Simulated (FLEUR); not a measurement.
Entries from a set of simulations; values are calculated unless marked as measured.

```
! title: GdTe: parallel and opposed starts
! method: PBE with U = 6.7 eV, J = 0.7 eV on Gd f; all-electron FLAPW, Dirac cores, scalar-relativistic bands (and 1 further level or step)
! program: FLEUR MaX-R8.1
! settings of one run: kmax 3.6 1/bohr, gmax 12.6 1/bohr, muffin tin radii Gd: 2.8, Te: 2.8 bohr, lmax Gd: [10, 8], Te: [10, 8], hist occupations, smearing width 0.03 eV, mixer Anderson, mixing 0.05, max iterations 130, stop 0.0001 me/bohr³, collinear spin, 6×6×3 k-mesh, double counting FLL, mesh matched on, seeded occupations whole cubic f orbitals, Hund's first rule, starting moments 7 -7 0 0 μB
! cost: 5 runs, 6.1 min in all on 4 MPI ranks of Intel Xeon 6975P-C (Granite Rapids), shared host (the runs of this entry)
! notes: This is the lowest of 3 finished starts, no proof of the ground state.
! lowest state found: antiferromagnetic (initial antiferro q=(0,0,1/2) +-)
! largest site spin moment: 7.24 μB
! next finished state: antiferromagnetic, 27.0 meV a seeded atom higher
! orbital moment on the atom of largest spin, along its spin (spin–orbit run): -0.0209 μB
! spin plus orbital moment: Gd 7.21 μB
CELL_PARAMETERS angstrom
0.00000 3.11293 3.11293
3.11293 0.00000 3.11293
6.22586 6.22586 0.00000
ATOMIC_POSITIONS crystal
Gd 0.00000 0.00000 0.00000
Gd 0.00000 0.00000 0.50000
Te 0.50000 0.50000 0.25000
Te 0.50000 0.50000 0.75000
```

[Logs and program files are shortened in this print: banners, set-up blocks, solver, clock and traceback lines can be left out without a mark of their own.]

[Logs are printed without paths, hosts, clocks, repeated set-up lines and the standing remarks that a program may print on its own settings, such as how far it seeks lower states.]

[Hosts, paths, dates, database ids (printed as entryN), source tags and the programs' standing remarks are cut or masked in the printed files.]

[Where a cell is said to come from a database of computed structures, the database is the Materials Project.]
